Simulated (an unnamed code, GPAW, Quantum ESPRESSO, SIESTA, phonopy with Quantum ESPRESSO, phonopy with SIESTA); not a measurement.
**Re (Rhenium): modes at Γ in several programs**

Wanted: relaxed cell and Γ modes of Re (Rhenium), from more than one program.

Program: the unnamed code. Level of theory: DFT PBE, scalar-relativistic, plane waves, PAW (first level). Results are calculated unless marked as measured.

### Step 1. The structure

Symmetry: P6_3/mmc, No. 194, hexagonal system. The conventional cell has a = 2.761 Å, b = 2.761 Å, c = 4.458 Å, α = 90.00°, β = 90.00°, γ = 120.00°. Re has 12 Re at 2.74 to 2.76 Å nearest.

### Step 2. A probe with smearing

A cheap run with smearing and empty bands tells whether the crystal has a gap, which sets the smearing width and the k meshes later on.

Contents of input.yaml:

```yaml
crystal:
  lattice:
    - [2.7608, 0.0, 0.0]
    - [-1.3804, 2.39092293, 0.0]
    - [0.0, 0.0, 4.4582]
  atoms:
    - { symbol: Re, position: [0.33333333, 0.66666667, 0.25] }
    - { symbol: Re, position: [0.66666667, 0.33333333, 0.75] }
kpoints:
  mp_grid: { grid: [9, 9, 4] }
hamiltonian:
  xc: pbe
scf:
  occupations: { method: gaussian, width: 0.1 }
output:
  forces: true
  stress: true
  eigenvalues: true
```

Started as:

```sh
> dft run input.yaml --threads 4 --pin off --max-ram 9216MiB --backend cpu --events-out ev --progress --plain --runs-dir out
```

Numbers of over 12 decimals in the logs are rounded to 6 here.

The program printed:

```text
Engine: dft, x86_64-unknown-linux-gnu
Pseudopotentials: kind: paw
Pseudopotential: Re, paw, valence charge 15, recommended cutoff 420 eV (normal), Re.paw
Functional definition: PBE
  parameter kappa = 0.804
  parameter beta = 0.066725
  exchange = pbe_x(kappa = kappa, mu = beta*pi^2/3)
  correlation = pbe_c(beta = beta)
Crystal: 2 atoms, lattice volume = 29.428 Å³
Basis set: ecut = 420 eV, 573 PW (Γ), exchange–correlation on 40×40×60 points (8 copies of the dense FFT grid, shifted against one another)
Bands: 19, of which v1, the nominal top of the filled ones, is band 15 counted from 1 (14 counted from 0)
Symmetry: 24 space group operations
Space group: P63/mmc (ITA 194), of the structure as read, at distance tolerance 3.1e-5 Å
k-points: 36 of 324
Non-local potential: Re, projectors of the file, l = 0: 3, l = 1: 2, l = 2: 2, l = 3: 1
[...]
E_ewald      = -3818.595203
  E_smearing   = -0.008561  (= −TS)
  E_closure    = 0.000000  (closes the sum)
  Σ components = -21736.143959   (vs F -21736.143959, Δ=0.00e0)
--- Forces (eV/Å), atoms counted from 1 ---
  atom   1  Re    -0.00000000     0.00000000     0.00000000
  atom   2  Re    -0.00000000    -0.00000000     0.00000000
  max |Σ_I F_I| component: 1.85e-17 eV/Å
--- Stress (GPa, compression-positive) ---
        5.910299       0.000000       0.000000
        0.000000       5.910299       0.000000
        0.000000       0.000000       5.766624
  P = ⅓ Tr σ = 5.8624 GPa (58.624 kbar)
--- Band table (eV; the first three rows and the last of 36) ---
  k-point 0: bands = [... 11 lower, 22.4185, 22.4218, 23.2578, 23.2578, 24.1910, 24.1910, 24.6010, 27.3735]
  k-point 1: bands = [... 11 lower, 22.1982, 22.1982, 22.8576, 22.8576, 22.9788, 25.0752, 25.0752, 27.3599]
  k-point 2: bands = [... 11 lower, 21.6125, 22.2915, 22.2915, 22.2915, 22.2915, 26.5645, 26.5645, 26.5645]
  k-point 35: bands = [... 11 lower, 20.2634, 21.8465, 21.8465, 24.0596, 24.0596, 27.3624, 27.3624, 33.5449]
[key lines of the parts left out:]
SCF converged after 6 iterations
Free energy (F): -21736.143959 eV
Fermi energy:    24.017715 eV
```

The job ended after 2.2 s (4 threads of Intel Xeon Platinum 8375C at 2.90GHz (Ice Lake), shared host; peak memory 0.36 GiB).

Numbers from this step:

- pressure: 5.862 GPa
- volume per atom: 14.71 Å³
- gap on the k-mesh: 0 eV

No gap opens on this mesh, so smearing is kept; the start stands at 5.9 GPa.

### Step 3. Relaxation

Harmonic phonons need atoms free of forces, and the cell at zero pressure is wanted, so the reference level first brings cell and atoms to rest.

input.yaml, the sections that differ from step 2:

```yaml
kpoints:
  mp_grid: { grid: [18, 18, 10] }
output:
  forces: true
  stress: true
  eigenvalues: true
  write_density: true
  write_potential: true
  elf: true
  volumetric_format: npy
relax:
  adjacent_minimum: "off"
  f_tol: 0.005
  max_steps: 80
  cell: { stress_tol: 0.05 }
# crystal, hamiltonian, scf: as in step 2
```

The program printed:

```text
[...]
Crystal: 2 atoms, lattice volume = 29.428 Å³
Basis set: ecut = 420 eV, 573 PW (Γ), exchange–correlation on 40×40×60 points (8 copies of the dense FFT grid, shifted against one another)
Bands: 19, of which v1, the nominal top of the filled ones, is band 15 counted from 1 (14 counted from 0)
Symmetry: 24 space group operations
[...]
k-points: 222 of 3240
[...]
SCF iter   1: F=—  HF=-21736.144456 eV  |F-HF|=—  |Δ(HF+E_count)|=         —  Δρ=7.87e-3  dr2=6.32e-3  ethr=1.77e-3  ⟨swp⟩=5.2  Hψ=18789  notcnv=0
[...]
SCF iter   6: F=-21736.147941 eV  HF=-21736.147941 eV  |F-HF|=5.09e-11  |Δ(HF+E_count)|=  2.00e-10  Δρ=2.77e-6  dr2=6.44e-10  ethr=6.29e-11  ⟨swp⟩=5.1  Hψ=23707  notcnv=0
SCF 1 converged in 6 iterations: F = -21736.147941 eV  dr2 = 6.44e-10
[...]
relax step   1: F+E_penalty+E_count = -21736.14794131 eV  Δ(F+E_penalty+E_count) = +0.000e0 eV  max|allowed force component| = 7.401e-17 eV/Å  Δτ_max = 0.0000 Å  P = +6.027 GPa  Ω = 29.428 Å³  (6 SCF iters, dr2 threshold 1.00e-7 eV, accepted)
[...]
relax step   2: F+E_penalty+E_count = -21736.10524736 eV  Δ(F+E_penalty+E_count) = +4.269e-2 eV  max|allowed force component| = 5.089e-17 eV/Å  Δτ_max = 0.0000 Å  P = -12.994 GPa  Ω = 31.085 Å³  energy of the carried Pulay correction = -1.727e-3 eV  (6 SCF iters, dr2 threshold 2.00e-7 eV, rejected (line search))
[...]
relax step   4: F+E_penalty+E_count = -21736.15622613 eV  Δ(F+E_penalty+E_count) = -7.392e-5 eV  max|allowed force component| = 3.932e-17 eV/Å  Δτ_max = 0.0000 Å  P = -0.011 GPa  Ω = 29.902 Å³  energy of the carried Pulay correction = -5.037e-4 eV  (6 SCF iters, dr2 threshold 2.00e-7 eV, accepted)
[...]
relax step   5: F+E_penalty+E_count = -21736.15673018 eV  Δ(F+E_penalty+E_count) = -5.040e-4 eV  max|allowed force component| = 3.469e-17 eV/Å  Δτ_max = 0.0000 Å  P = -0.011 GPa  Ω = 29.902 Å³  stress off target by 1.70e-2 GPa  SCF on the basis re-selected at this cell (its energy is not comparable with the rows above)  (6 SCF iters)
basis re-selected at this cell: Δ(F+E_penalty+E_count) = -5.040e-4 eV, ΔP = +0.000 GPa vs the last step (what re-selecting the basis moved, of the pressure what is left beyond the Pulay correction that the steps carried, after the strain that the cell walked since its last selection, with what the two solves' SCF thresholds leave and, on support functions, any second-order correction that the steps lacked; it is no m [...]
SCF converged after 6 iterations
Free energy (F): -21736.156730 eV
[...]
Internal energy: -21736.148495 eV  (E = F + TS)
E sigma→0 (E₀):  -21736.152613 eV
Entropy (-TS):   -0.008235 eV (-4.117 meV/atom)
Fermi energy:    23.529201 eV
[...]
--- Stress (GPa, compression-positive) ---
       -0.016978      -0.000000       0.000000
        0.000000      -0.016978       0.000000
        0.000000       0.000000       0.001967
  P = ⅓ Tr σ = -0.0107 GPa (-0.107 kbar)
--- Band table (eV; the first three rows and the last of 222) ---
  k-point 0: bands = [... 11 lower, 22.0130, 22.0130, 22.8286, 22.8286, 23.7454, 23.7454, 24.1129, 26.8504]
  k-point 1: bands = [... 11 lower, 21.9534, 21.9534, 22.7544, 22.7544, 23.7724, 23.9126, 23.9126, 26.8642]
  k-point 2: bands = [... 11 lower, 21.8422, 21.8422, 22.5612, 22.5612, 22.9694, 24.3368, 24.3368, 26.8638]
  k-point 221: bands = [... 11 lower, 19.8938, 21.4264, 21.4264, 23.6153, 23.6153, 26.8414, 26.8414, 32.9189]
--- Relaxed structure (4 steps of the walk, 3 accepted, 1 SCFs on fresh bases) ---
  F+E_penalty+E_count = -21736.15673018 eV   max|allowed force component| = 3.469e-17 eV/Å   (the final SCF, on the basis selected at the relaxed cell)
  cell:  # Å, volume = 29.9019 Å³
    - [2.774887, 0, 0.0]
    - [-1.387444, 2.403123, 0.0]
    - [0.0, 0.0, 4.484128]
  atoms:
    - { symbol: Re, position: [0.333333, 0.666667, 0.25] }
    - { symbol: Re, position: [0.666667, 0.333333, 0.75] }
```

Elapsed: 7.8 s, on 4 threads; peak memory 0.48 GiB; 28 s of CPU time.

The steps of the relaxation:

| step | energy less that of the first step (eV) | largest force component (eV/Å) | pressure (GPa) | volume (Å³) |
| --- | --- | --- | --- | --- |
| 1 | 0.0000 | 0.0000 | 6.03 | 29.43 |
| 2 | 0.0427 | 0.0000 | -12.99 | 31.09 |
| 3 | -0.0082 | 0.0000 | -0.40 | 29.93 |
| 4 | -0.0083 | 0.0000 | -0.01 | 29.90 |
| 5* | -0.0088 | 0.0000 | -0.01 | 29.90 |

Relaxation steps marked * repeat the geometry before them on a plane-wave basis chosen anew for their cell, so energy and pressure can jump there. Relaxation step 2 was tried and not accepted.

Forces are held to the 24 operations that the run works with; a distortion that breaks them can't arise in this run.

| conventional cell, symmetrised | before | after | change |
| --- | --- | --- | --- |
| a (Å) | 2.761 | 2.775 | +0.5 % |
| b (Å) | 2.761 | 2.775 | +0.5 % |
| c (Å) | 4.458 | 4.484 | +0.6 % |
| volume (Å³/atom) | 14.71 | 14.95 | +1.6 % |

Final coordinates:

```
Re
1.0
     2.77489    0.00000    0.00000
    -1.38744    2.40312    0.00000
     0.00000    0.00000    4.48413
Re
2
Cartesian
  0.0000 1.6021 1.1210
  1.3874 0.8010 3.3631
```

Worked out from the results:

| Quantity | Value |
| --- | --- |
| pressure | -0.01066 GPa |
| volume per atom | 14.95 Å³ |

### Step 4. Tight relaxation

Linear response wants forces and stress near zero, so the relaxation is tightened. Mesh or smearing change with it, which can move the cell a little.

Contents of input.yaml:

```yaml
crystal:
  lattice:
    - [2.7748870727, 0.0, 0.0]
    - [-1.3874435364, 2.4031226976, 0.0]
    - [0.0, 0.0, 4.484127963]
  atoms:
    - { symbol: Re, position: [0.3333333333, 0.6666666667, 0.25] }
    - { symbol: Re, position: [0.6666666667, 0.3333333333, 0.75] }
kpoints:
  mp_grid: { grid: [18, 18, 10] }
hamiltonian:
  xc: pbe
scf:
  occupations: { method: methfessel_paxton, width: 0.15 }
output:
  forces: true
  stress: true
  eigenvalues: true
relax:
  adjacent_minimum: "off"
  f_tol: 0.001
  max_steps: 60
  cell: { stress_tol: 0.01 }
```

The program printed:

```text
[...]
Crystal: 2 atoms, lattice volume = 29.902 Å³
Basis set: ecut = 420 eV, 579 PW (Γ), exchange–correlation on 40×40×60 points (8 copies of the dense FFT grid, shifted against one another)
Bands: 19, of which v1, the nominal top of the filled ones, is band 15 counted from 1 (14 counted from 0)
Symmetry: 24 space group operations
[...]
k-points: 222 of 3240
[...]
SCF iter   1: F=—  HF=-21736.148768 eV  |F-HF|=—  |Δ(HF+E_count)|=         —  Δρ=7.76e-3  dr2=6.33e-3  ethr=1.77e-3  ⟨swp⟩=5.0  Hψ=18499  notcnv=0
[...]
SCF iter   5: F=-21736.152408 eV  HF=-21736.152408 eV  |F-HF|=7.80e-9  |Δ(HF+E_count)|=   1.83e-8  S|Δr|=    0.00e0  Δρ=9.93e-6  dr2=1.89e-8  ethr=3.33e-10  ⟨swp⟩=5.4  Hψ=18377  notcnv=0
SCF 1 converged in 5 iterations: F = -21736.152408 eV  dr2 = 1.89e-8
[...]
relax step   1: F+E_penalty+E_count = -21736.15240836 eV  Δ(F+E_penalty+E_count) = +0.000e0 eV  max|allowed force component| = 6.939e-17 eV/Å  Δτ_max = 0.0000 Å  P = -0.032 GPa  Ω = 29.902 Å³  (5 SCF iters, dr2 threshold 1.00e-7 eV, accepted)
[...]
relax step   2: F+E_penalty+E_count = -21736.15241420 eV  Δ(F+E_penalty+E_count) = -5.843e-6 eV  max|allowed force component| = 1.041e-16 eV/Å  Δτ_max = 0.0000 Å  P = +0.090 GPa  Ω = 29.892 Å³  energy of the carried Pulay correction = +1.037e-5 eV  (3 SCF iters, dr2 threshold 1.63e-8 eV, rejected (line search))
[...]
relax step   4: F+E_penalty+E_count = -21736.15240923 eV  Δ(F+E_penalty+E_count) = +4.942e-6 eV  max|allowed force component| = 1.850e-17 eV/Å  Δτ_max = 0.0000 Å  P = -0.003 GPa  Ω = 29.899 Å³  stress off target by 3.53e-3 GPa  SCF on the basis re-selected at this cell (its energy is not comparable with the rows above)  (4 SCF iters)
basis re-selected at this cell: Δ(F+E_penalty+E_count) = +4.942e-6 eV, ΔP = +0.000 GPa vs the last step (what re-selecting the basis moved, of the pressure what is left beyond the Pulay correction that the steps carried, after the strain that the cell walked since its last selection, with what the two solves' SCF thresholds leave and, on support functions, any second-order correction that the steps lacked; it is no m [...]
SCF converged after 4 iterations
Stability not checked: this state was not tested for a lower state beside it, because cold or Methfessel-Paxton smearing, or corrected tetrahedra, fill the levels in a way that the test cannot read (fill_not_monotonic; see scf.lower_state_search)
Free energy (F): -21736.152409 eV
[...]
Internal energy: -21736.152817 eV  (E = F + TS)
E sigma→0 (E₀):  -21736.152511 eV
Entropy (-TS):   0.000408 eV (0.204 meV/atom)
Fermi energy:    23.528301 eV
[...]
--- Stress (GPa, compression-positive) ---
       -0.002251       0.000000       0.000000
        0.000000      -0.002251      -0.000000
        0.000000      -0.000000      -0.003532
  P = ⅓ Tr σ = -0.0027 GPa (-0.027 kbar)
--- Band table (eV; the first three rows and the last of 222) ---
  k-point 0: bands = [... 11 lower, 22.0156, 22.0156, 22.8304, 22.8304, 23.7500, 23.7500, 24.1114, 26.8526]
  k-point 1: bands = [... 11 lower, 21.9562, 21.9562, 22.7563, 22.7563, 23.7711, 23.9169, 23.9169, 26.8662]
  k-point 2: bands = [... 11 lower, 21.8454, 21.8454, 22.5635, 22.5635, 22.9685, 24.3405, 24.3405, 26.8656]
  k-point 221: bands = [... 11 lower, 19.8959, 21.4283, 21.4283, 23.6166, 23.6166, 26.8447, 26.8447, 32.9229]
--- Relaxed structure (3 steps of the walk, 2 accepted, 1 SCFs on fresh bases) ---
[...]
cell:  # Å, volume = 29.8995 Å³
    - [2.774501, 2.8863540546287408e-11, 0.0]
    - [-1.387250, 2.402788, 0.0]
    - [0.0, 0.0, 4.485010]
  atoms:
    - { symbol: Re, position: [0.333333, 0.666667, 0.250000] }
    - { symbol: Re, position: [0.666667, 0.333333, 0.75] }
```

Run time: 5.5 s. Hardware: 4 threads; peak memory 0.48 GiB; 20 s of CPU time.

Little changed from the start: no atom moved by 0.005 Å and no cell edge by 0.1 %.

Worked out from the results:

| Item | Value |
| --- | --- |
| pressure | -0.002678 GPa |

The pressure is down to 0.003 GPa, small enough for phonons.

### Step 5. Reference phonons by linear response

Linear response needs no supercell and no finite shift, so it serves as the reference.

Contents of input.yaml:

```yaml
crystal:
  lattice:
    - [2.7745008204, 0.0, 0.0]
    - [-1.3872504102, 2.4027881933, 0.0]
    - [0.0, 0.0, 4.4850102086]
  atoms:
    - { symbol: Re, position: [0.3333333333, 0.6666666667, 0.25] }
    - { symbol: Re, position: [0.6666666667, 0.3333333333, 0.75] }
kpoints:
  mp_grid: { grid: [18, 18, 10] }
hamiltonian:
  xc: pbe
scf:
  occupations: { method: fermi_dirac, width: 0.1 }
output:
  eigenvalues: true
phonons:
  method: dfpt
```

The program printed:

```text
zone centre: on kpoints.mp_grid the ground state, and the responses unless they are solved on pairs of k-points, stand on 546 of the mesh's 3240 k-points, reduced under 4 symmetry operations, with k and −k counted as one. Each operation leaves every solved displacement unchanged or reverses it
[...]
Crystal: 2 atoms, lattice volume = 29.899 Å³
Basis set: ecut = 420 eV, 579 PW (Γ), exchange–correlation on 40×40×60 points (8 copies of the dense FFT grid, shifted against one another)
Bands: 19, of which v1, the nominal top of the filled ones, is band 15 counted from 1 (14 counted from 0)
Symmetry: 24 space group operations
k-points: 546 of 3240 (irreducible under 4 space group operations, time reversal used)
[...]
SCF iter   1: F=—  HF=-21736.176572 eV  |F-HF|=—  |Δ(HF+E_count)|=         —  Δρ=7.67e-3  dr2=6.00e-3  ethr=1.77e-3  ⟨swp⟩=5.1  Hψ=46075  notcnv=0
[...]
SCF iter   8: F=-21736.180310 eV  HF=-21736.180310 eV  |F-HF|=7.28e-12  |Δ(HF+E_count)|=  1.09e-11  Δρ=6.38e-8  dr2=2.08e-13  ethr=1.00e-12  ⟨swp⟩=5.0  Hψ=41632  notcnv=0
SCF 1 converged in 8 iterations: F = -21736.180310 eV  dr2 = 2.08e-13
[...]
DFPT response loops at Γ: preconditioner auto → Kerker (q_TF=auto, 2.730 Å⁻¹) (partly filled bands, converged f_vac=0.000); β = 1.00, the filter's whole step (`scf.mixing.beta` (0.50) is not read by the response loops under this deck's `scf.mixing.preconditioner`; to damp them name `kerker` or `kerker_dos`, under which they read `scf.mixing.beta`, and type it under 1.00, their step now; both keys bind the ground state too); Broyden in place of MSR1
SCF converged after 8 iterations
Free energy (F): -21736.180310 eV
[...]
Internal energy: -21736.124413 eV  (E = F + TS)
E sigma→0 (E₀):  -21736.152361 eV
Entropy (-TS):   -0.055897 eV (-27.949 meV/atom)
Fermi energy:    23.549369 eV
[...]
--- Band table (eV; the first three rows and the last of 546) ---
  k-point 0: bands = [... 11 lower, 22.0161, 22.0161, 22.8310, 22.8310, 23.7540, 23.7540, 24.1126, 26.8563]
  k-point 1: bands = [... 11 lower, 21.9568, 21.9568, 22.7570, 22.7570, 23.7726, 23.9207, 23.9207, 26.8699]
  k-point 2: bands = [... 11 lower, 21.8462, 21.8462, 22.5642, 22.5642, 22.9706, 24.3441, 24.3441, 26.8692]
  k-point 545: bands = [... 11 lower, 20.3396, 21.4329, 21.4329, 23.3862, 23.3862, 27.4430, 27.4430, 29.7524]
--- Phonons (Γ-DFPT): 2 representative perturbations + reference, on 546 of 3240 k-points (Σ response iterations 6) ---
  k mesh reduced under 4 symmetry operations, with k and −k counted as one. Each operation leaves every solved displacement unchanged or reverses it
  ASR residual: 3.485e-4 → 0.000e0 eV/Å²; symmetrization residual: 3.526e-13 eV/Å²
  ASR residual per site (eV/Å²): 3.49e-4 3.49e-4
  Γ frequencies (cm⁻¹): 0.00 0.00 0.00 95.90 114.46 114.46
  non-analytic LO–TO correction: not included (Born effective charges unavailable; polar crystals: no LO–TO splitting at Γ)
```

Run time: 16 s. Hardware: 4 threads; peak memory 1.2 GiB; 56 s of CPU time.

Worked out from the results:

- sum-rule residual before enforcement: 3.49e-4 eV/Å²
- highest optical zone-centre mode (no LO-TO term): 114.5 cm⁻¹
- lowest optical zone-centre mode: 95.9 cm⁻¹

No LO-TO term; unit eigenvectors of the mass-weighted matrix. Modes at Γ:

| mode | frequency (cm⁻¹) |
| --- | --- |
| 1 | 0.0 |
| 2 | 0.0 |
| 3 | 0.0 |
| 4 | 95.9 |
| 5 | 114.5 |
| 6 | 114.5 |

Displacements in mode 4 (95.9 cm⁻¹), the largest set to 1:
```
Re1  0.00  0.00 -1.00
Re2  0.00  0.00  1.00
```

Displacements in mode 6 (114.5 cm⁻¹), the largest set to 1:
```
Re1  0.00  1.00  0.00
Re2  0.00 -1.00  0.00
```

The lowest optical mode at Γ lies at 96 cm⁻¹.

### Step 6. Displaced cells, Quantum ESPRESSO PBE

At the zone centre all cells move alike, so single atoms of the unit cell are moved, by 0.03 Å along the few directions that symmetry leaves unlike. Plane waves with PseudoDojo NC potentials: the basis doesn't move with the atoms and converges with the cutoff.

This step: DFT PBE, scalar-relativistic, plane waves, PseudoDojo norm-conserving pseudopotentials (Quantum ESPRESSO 7.5).

Contents of forces.py:

```python
import os
import numpy as np
from ase.io import read, write
from ase.calculators.espresso import Espresso, EspressoProfile
from glob import glob

def calculator(label):
    return Espresso(profile=EspressoProfile(command='mpirun -n 4 pw.x -nk 4', pseudo_dir=os.path.abspath('pseudo')), directory=label,
                    pseudopotentials={'Re': 'Re.upf'}, kpts=(18, 18, 10),
                    input_data=dict(ecutwfc=60.0, ecutrho=240.0, occupations='smearing', smearing='fd', degauss=0.00735, conv_thr=1e-10,
                                    mixing_beta=0.7, electron_maxstep=200, tprnfor=True, tstress=False))

forces = []
for name in sorted(glob('POSCAR-*')):
    atoms = read(name, format='vasp')
    atoms.calc = calculator(name.replace('POSCAR', 'disp'))
    forces.append(atoms.get_forces())
    print(name, 'energy', round(atoms.get_potential_energy(), 6), 'eV  largest force', round(float(abs(forces[-1]).max()), 5), 'eV/A', flush=True)
np.save('forces.npy', np.array(forces))
```

Contents of POSCAR:

```
Re
 1.0000000000000000
     2.7745008204071628    0.0000000000288635    0.0000000000000000
    -1.3872504102285781    2.4027881932789379    0.0000000000000000
     0.0000000000000000    0.0000000000000000    4.4850102086279025
 Re 
   2
Direct
  0.3333333333333334  0.6666666666666666  0.2500000000000001
  0.6666666666666667  0.3333333333333333  0.7500000000000000
```

Contents of displace.py:

```python
import phonopy
from phonopy.interface.calculator import read_crystal_structure, write_supercells_with_displacements

cell, info = read_crystal_structure('POSCAR', interface_mode='vasp')
ph = phonopy.Phonopy(cell, supercell_matrix=[1, 1, 1], primitive_matrix='P')
ph.generate_displacements(distance=0.03)
write_supercells_with_displacements('vasp', ph.supercell, ph.supercells_with_displacements)
ph.save('phonopy_disp.yaml')
print(len(ph.supercells_with_displacements), 'displaced supercells of', len(ph.supercell), 'atoms')
```

Started as:

```sh
> python displace.py
> python forces.py
```

The program printed:

```text
POSCAR-001 energy -4723.588031 eV  largest force 0.08695 eV/A
```

The largest force component is 0.087 eV/Å.

[end of part 1 of 2]

[Host names and launcher messages were left out of these logs when they were recorded.]

[Logs are printed without paths, hosts, clocks, repeated set-up lines and the standing remarks that a program may print on its own settings, such as how far it seeks lower states.]

[Hosts, paths, dates, database ids (printed as entryN), source tags and the programs' standing remarks are cut or masked in the printed files.]
